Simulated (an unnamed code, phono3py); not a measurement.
# Calculated records

```xyz
3
Lattice="0.000 3.497 3.497 3.497 0.000 3.497 3.497 3.497 0.000" Properties=species:S:1:pos:R:3 pbc="T T T" subject="SrCl2 (Fm-3m): solver, mesh and scattering choices in phono3py" method="DFT r2SCAN, scalar-relativistic, plane waves, PAW; phono3py on the unnamed code's force constants (and 1 further level or step)" program="phono3py 4.10.0 and the unnamed code" settings_of_one_run="third order supercell 2×2×2, 4×4×4 supercell, pair cutoff 3.647 Å, dipole term on, q-mesh of the transport sums 15×15×15, isotopes natural, solver RTA, delta function tetrahedron" cost="20 runs, 11 min in all on 4 threads of Arm Neoverse V1, shared host (the runs of this entry)" notes="The last step of the mesh series (23 to 29) moves κ at 300 K by +1.7 %, while the coarsest mesh gives 33 % of the densest value. A measured thermal conductivity near room temperature is 2.3 W/m/K (arXiv:1611.05481); the calculated 2.80 W/m/K differs by +22 %. Four-phonon, defect and boundary scattering, which are left out, would lower the calculated value; thermal expansion is left out too." kappa_at_300_k_rta_natural_isotopes_mesh_15x15x15="2.85 W/m/K" kappa_at_300_k_rta_pure_mesh_15x15x15="2.88 W/m/K" kappa_at_300_k_lbte_mesh_11x11x11="2.80 W/m/K" kappa_at_300_k_with_coherences_mesh_15x15x15="3.10 W/m/K" kappa_at_300_k_no_dipole_term_mesh_15x15x15="2.80 W/m/K"
Sr    0.000    0.000    0.000
Cl    1.749    1.749    1.749
Cl    5.246    5.246    5.246
```

[Logs are printed without paths, hosts, clocks, repeated set-up lines and the standing remarks that a program may print on its own settings, such as how far it seeks lower states.]

[Hosts, paths, dates, database ids (printed as entryN), source tags and the programs' standing remarks are cut or masked in the printed files.]

[A step with changed settings may run another functional than the one named; its input shows which.]
